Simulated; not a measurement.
Computed results, one entry a study.

```
SnSb (Fm-3m): phonons and vibrational spectra
1.0
     0.00000    3.04307    3.04307
     3.04307    0.00000    3.04307
     3.04307    3.04307    0.00000
Sn Sb
1 1
Direct
  0.00000 0.00000 0.00000
  0.50000 0.50000 0.50000
# method: DFT PBEsol, scalar-relativistic, plane waves, PAW; PAW set soft_1
# program: unnamed code
# settings of one run: cutoff 420 eV, 12×12×12 k-mesh, 4×4×4 q-mesh, Methfessel-Paxton occupations, smearing width 0.2 eV, PAW set soft 1
# cost: 4 runs, 5 min in all on 4 threads of Arm Neoverse V2, shared host (the runs of this entry)
# notes: The program’s warnings: eigensolver not converged. With no gap, or one that is small against the smearing, the frequencies hang on the k mesh and the smearing, most of all near Kohn anomalies. The phonon runs are without spin polarisation, although the cell has an odd electron count. Spin-orbit coupling is left out, which can matter for the heavy elements here. The PAW files were made for PBE and serve the other functionals too. A phonon run warned that its eigensolver left some bands unconverged in a pass. These are harmonic frequencies at zero temperature: anharmonic shifts, linewidths and thermal expansion are left out.
# space group after relaxation (within 0.01 Å): Fm-3m
# volume per atom: 28.2 Å³
# electronic character: no gap on this mesh
# highest optical mode at the zone centre (no LO-TO term): 79.6 cm⁻¹
# lowest optical zone-centre mode: 79.6 cm⁻¹
# lowest mode on the q mesh (acoustic modes at Γ apart): 23.9 cm⁻¹
# highest frequency on the path or at a solved wavevector: 130 cm⁻¹
# zero-point energy per atom: 16.4 meV
# heat capacity at 300 K: 24.5 J/(mol atoms K)
# vibrational entropy at 300 K: 48.3 J/(mol atoms K)
# Debye temperature (second moment): 172 K
# imaginary modes on the 4×4×4 q mesh: none
```

[Logs are printed without paths, hosts, clocks, repeated set-up lines and the standing remarks that a program may print on its own settings, such as how far it seeks lower states.]

[Hosts, paths, dates, database ids (printed as entryN), source tags and the programs' standing remarks are cut or masked in the printed files.]
